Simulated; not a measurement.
# Si3N4 (P6_3/m): V_N, q = 0, part 2 of 2

Aim: the structure, spin and electronic states of V_N in Si3N4 (P6_3/m) with charge 0. The model is a cell of 126 host atoms with 1 N taken out.

Plane-wave PAW DFT, PBEsol, PBE0 form with 0.1 exact exchange and PBE0 form with 0.2 exact exchange; relaxation and single points of a defect supercell.

So far. Step 3 (Single point): Under PBEsol at one point at (¼, ¼, ¼), the highest filled state is spin up, spread over 7 of 125 atoms, and the lowest empty one, 0.77 eV above it, is spin down, spread over 7 of 125 atoms.

### 4. Levels and charges at this geometry, PBE0 form with 0.1 exact exchange

Level of this step: plane-wave PAW DFT, PBE0 form with 0.1 exact exchange; single point of a supercell; PAW set soft_1.

Exact exchange opens the gap and lessens the self-interaction that spreads bound carriers; this run is a single point, since a relaxation would cost many times more. This run also reports how far each state near the gap is spread, and the spin density at the nuclei.

The sampling is now a 2×2×2 shifted mesh.

q0_M1.a10/input.yaml

```yaml
crystal:
  checkpoint: "../q0_M1.relax.run"
  host: checkpoint
basis:
  ecutwfc: 420
  xc_grid: 2
hamiltonian:
  xc: { preset: pbe0, exx: 0.1 }
  pseudopotentials: { kind: paw, paw: { folder: soft_1 } }
kpoints:
  mp_grid: { grid: [2, 2, 2], shift: [0.5, 0.5, 0.5] }
magnetization:
  spin_polarized: true
  initial_magnetization: 1
  spin_locking: { lock_magnetization: hard }
scf:
  occupations: { method: fixed }
  max_iter: 80
output:
  forces: true
  charged_corrections:
    epsilon: [4.29, 4.29, 4.37]
    static_epsilon: [8.29, 8.29, 8.25]
    defect_position: [0.576408, 0.453209, 0.583333]
  eigenvalues: true
  eigenstates: { localisation: true }
  efg: {}
checkpoint:
  read: "../q0_M1.relax.run"
  write: "../q0_M1.a10.run"
  compress: false
  write_wavefunctions: false
  write_every: 100000
```

Started as:

```bash
$ dft run input.yaml --threads 32 --pin off --max-ram 84787MiB --backend cuda --events-out ev --progress --plain --runs-dir out --max-vram 78GiB
```

Numbers of over 12 decimals in the logs are rounded to 6 here.

Log:

```text
[...]
Warning: checkpoint.read: hamiltonian.xc differs: saved pbesol, current {"exchange":"pbe","correlation":"pbe","exx":{"coeff":0.1,"omega":null}}; the SCF iterates under this deck's functional from the saved state
[...]
davidson cushion auto → on  (no smearing: the cushion is to keep the highest requested band from converging to the state above it; pin scf.eigensolver.cushion to override)
[...]
Crystal: 125 atoms, lattice volume = 1318.627 Å³
Basis set: ecut = 420 eV, 25805 PW (Γ), exchange–correlation on 180×180×120 points (8 copies of the dense FFT grid, shifted against one another)
Bands: 411, of which v1, the nominal top of the filled ones, is band 286 counted from 1 (285 counted from 0)
Symmetry: 1 space group operations
[...]
k-points: 4 of 8 (time reversal used)
[...]
hybrid SCF converged: 2 outer / 12 inner (+5 warm-up), last move |dexx| = 1.71e-7 eV, tail = 1.30e-9 eV
Magnetization: 1.0000 μB (286.0000 up, 285.0000 down)
Absolute magnetization: 1.1045 μB (∫|ρ↑−ρ↓|, with the PAW one-centre terms)
[...]
Per-site moments (μB) at R_I (Å): [(8.430455106420033e-5, 0.714438), (1.9719287074396192e-5, 0.714608), (-2.426204983278586e-7, 0.714974), [... 6 left out ...]
Free energy (F): -61744.043976 eV
[...]
Internal energy: -61744.043976 eV  (E = F + TS)
E sigma→0 (E₀):  -61744.043976 eV
Fermi energy:    9.213621 (↑ 9.213621, ↓ 7.506273) eV
[...]
--- Forces (eV/Å), atoms counted from 1 ---
  atom   1  Si    -0.03462370    -0.00569942    -0.00747955
  atom   2  Si    -0.03712494     0.00306124    -0.00368470
  [... 4 atoms left out ...]
  [... 119 more lines of this table ...]
  max |Σ_I F_I| component: 1.42e-5 eV/Å
[...]
--- Band table (eV; the first three rows and the last of 8) ---
[...]
```

Run time: 59 s. Hardware: 1 × NVIDIA GB200 with 32 threads of Arm Neoverse V2, shared host; peak memory 8.6 GiB.

Under PBE0 form with 0.1 exact exchange at a 2×2×2 shifted mesh the largest force component on this structure is 0.16 eV/Å, so it isn't at rest in these settings.

Under PBE0 form with 0.1 exact exchange at the first k-point of a 2×2×2 shifted mesh, the highest filled state is spin up, spread over 7 of 125 atoms, and the lowest empty one, 1.58 eV above it, is spin down, spread over 7 of 125 atoms.

The largest moments in the atoms' spheres: Si59 0.09, N66 0.04, N115 0.04, N81 0.03, N124 0.03, N41 0.03 μB.

Contact couplings A = (2/3) μ0 ge μB gN μN ρs / (2S h), for each element's most abundant magnetic isotope:

| atom | isotope | distance from the centre (Å) | contact spin density (e/Å³) | A (MHz) |
| --- | --- | --- | --- | --- |
| Si59 | 29Si | 1.78 | 5.24 | -690.7 |
| Si56 | 29Si | 1.61 | 1.25 | -164.0 |
| Si100 | 29Si | 1.56 | 0.591 | -77.8 |
| Si17 | 29Si | 4.45 | 0.327 | -43.0 |
| Si12 | 29Si | 4.43 | 0.174 | -22.9 |

### 5. Single point on the relaxed structure, PBE0 form with 0.2 exact exchange

Exact exchange opens the gap and lessens the self-interaction that spreads bound carriers; this run is a single point, since a relaxation would cost many times more. This run also reports how far each state near the gap is spread, and the spin density at the nuclei.

q0_M1.a20/input.yaml, as its differences from q0_M1.a10/input.yaml of step 4:

```diff
@@ -7,3 +7,3 @@
 hamiltonian:
-  xc: { preset: pbe0, exx: 0.1 }
+  xc: { preset: pbe0, exx: 0.2 }
   pseudopotentials: { kind: paw, paw: { folder: soft_1 } }
@@ -29,3 +29,3 @@
   read: "../q0_M1.relax.run"
-  write: "../q0_M1.a10.run"
+  write: "../q0_M1.a20.run"
   compress: false
```

Log:

```text
[...]
Crystal: 125 atoms, lattice volume = 1318.627 Å³
Basis set: ecut = 420 eV, 25805 PW (Γ), exchange–correlation on 180×180×120 points (8 copies of the dense FFT grid, shifted against one another)
Bands: 411, of which v1, the nominal top of the filled ones, is band 286 counted from 1 (285 counted from 0)
Symmetry: 1 space group operations
[...]
k-points: 4 of 8 (time reversal used)
[...]
SCF iter   5: F=-61727.083690 eV  HF=-61727.083738 eV  |Δ(HF+E_count)|=   3.67e-4  Δρ=2.89e-5 (↑2.89e-5 ↓2.88e-5)  dr2=7.12e-5  dr2_m=9.22e-7  M=1.000 μB ∫|m|=1.084 μB  Hψ=8836
SCF 1 stopped early in 5 iterations: F = -61727.083690 eV  dr2 = 7.12e-5
[...]
Frozen-core exchange: fock
[...]
SCF 3 converged in 8 iterations: F = -61761.795359 eV  dr2 = 1.93e-10
[...]
Magnetization: 1.0000 μB (286.0000 up, 285.0000 down)
Absolute magnetization: 1.1222 μB (∫|ρ↑−ρ↓|, with the PAW one-centre terms)
[...]
Per-site moments (μB) at R_I (Å): [(6.89468698943387e-5, 0.714438), (1.3646464624024623e-5, 0.714608), (-1.2369341852484913e-6, 0.714974), [... 6 left out ...]
Free energy (F): -61761.795360 eV
[...]
Internal energy: -61761.795360 eV  (E = F + TS)
E sigma→0 (E₀):  -61761.795360 eV
Fermi energy:    8.800340 (↑ 8.800340, ↓ 6.979434) eV
[...]
--- Forces (eV/Å), atoms counted from 1 ---
  atom   1  Si    -0.03750974    -0.02182644    -0.01107179
  atom   2  Si    -0.04121940    -0.00921461    -0.00489574
  [... 4 atoms left out ...]
  [... 119 more lines of this table ...]
  max |Σ_I F_I| component: 1.76e-5 eV/Å
[...]
--- Band table (eV; the first three rows and the last of 8) ---
[...]
```

It took 58 s on 1 × NVIDIA GB200 with 32 threads; peak memory 8.5 GiB; 7.3 min of CPU time.

Under PBE0 form with 0.2 exact exchange at a 2×2×2 shifted mesh the largest force component on this structure is 0.33 eV/Å, so it isn't at rest in these settings.

Under PBE0 form with 0.2 exact exchange at the first k-point of a 2×2×2 shifted mesh, the highest filled state is spin up, spread over 7 of 125 atoms, and the lowest empty one, 2.30 eV above it, is spin down, spread over 6 of 125 atoms.

The largest moments in the atoms' spheres: Si59 0.09, N66 0.04, N115 0.04, N81 0.03, N124 0.03, N41 0.03 μB.

Contact couplings A = (2/3) μ0 ge μB gN μN ρs / (2S h), for each element's most abundant magnetic isotope:

| atom | isotope | distance from the centre (Å) | contact spin density (e/Å³) | A (MHz) |
| --- | --- | --- | --- | --- |
| Si59 | 29Si | 1.78 | 5.42 | -713.9 |
| Si56 | 29Si | 1.61 | 1.25 | -164.8 |
| Si100 | 29Si | 1.56 | 0.555 | -73.0 |
| Si17 | 29Si | 4.45 | 0.317 | -41.7 |
| Si12 | 29Si | 4.43 | 0.170 | -22.3 |

### 6. What came out

- charge: 0
- total moment: 1.00 μB, locked in the input
- energy gained in the first finished relaxation of this state as set up: 3.53 eV, from the randomly displaced start
- largest displacement from the ideal sites (PBEsol): 0.22 Å
- atoms nearest to the centre (PBEsol): Si 1.56, Si 1.61, Si 1.78, N 2.63, N 2.70, N 2.73, N 2.73 Å
- highest filled state at the first k-point (PBEsol, one point at (¼, ¼, ¼)): spin up, spread over 7 of 125 atoms
- lowest empty state at the first k-point (PBEsol, one point at (¼, ¼, ¼)): 0.77 eV above it, spin down, spread over 7 of 125 atoms
- largest moment in an atom's sphere (PBEsol, one point at (¼, ¼, ¼)): 0.09 μB on Si59, 1.8 Å from the centre
- largest contact hyperfine coupling (PBEsol, one point at (¼, ¼, ¼)): -661 MHz (29Si, Si59)
- highest filled state at the first k-point (PBE0 form with 0.1 exact exchange, 2×2×2 shifted mesh): spin up, spread over 7 of 125 atoms
- lowest empty state at the first k-point (PBE0 form with 0.1 exact exchange, 2×2×2 shifted mesh): 1.58 eV above it, spin down, spread over 7 of 125 atoms
- largest moment in an atom's sphere (PBE0 form with 0.1 exact exchange, 2×2×2 shifted mesh): 0.09 μB on Si59, 1.8 Å from the centre
- highest filled state at the first k-point (PBE0 form with 0.2 exact exchange, 2×2×2 shifted mesh): spin up, spread over 7 of 125 atoms
- lowest empty state at the first k-point (PBE0 form with 0.2 exact exchange, 2×2×2 shifted mesh): 2.30 eV above it, spin down, spread over 6 of 125 atoms
- largest moment in an atom's sphere (PBE0 form with 0.2 exact exchange, 2×2×2 shifted mesh): 0.09 μB on Si59, 1.8 Å from the centre

At charge 0 the cell relaxes by 3.53 eV from its start (a figure that depends in part on that start) in its first finished relaxation; after the last one (PBEsol) atoms stand up to 0.22 Å from the ideal sites; at the first k-point (PBEsol, one point at (¼, ¼, ¼)) the highest filled state is spread over 7 of 125 atoms and the lowest empty one lies 0.77 eV above it. The energy fell by 3.526 eV from the randomly displaced start; against the sites as typed, Si100 ends farthest off, by 0.22 Å. Under PBE0 form with 0.1 exact exchange at a 2×2×2 shifted mesh the largest force component on this structure is 0.16 eV/Å, so it isn't at rest in these settings. Limits (PBEsol results): one k-point off the zone centre stands for the whole zone; the images are only 8.7 Å apart; PBEsol makes the gap too small and tends to spread out bound carriers.

[Logs are printed without paths, hosts, clocks, repeated set-up lines and the standing remarks that a program may print on its own settings, such as how far it seeks lower states.]

[Hosts, paths, dates, database ids (printed as entryN), source tags and the programs' standing remarks are cut or masked in the printed files.]

[A defect's name tells the site on which it was built; relaxed atoms can leave that site.]

[For some hosts the program warned that the k-mesh of the response run may be too coarse for force constants and the static dielectric constant; such warnings are not shown here.]
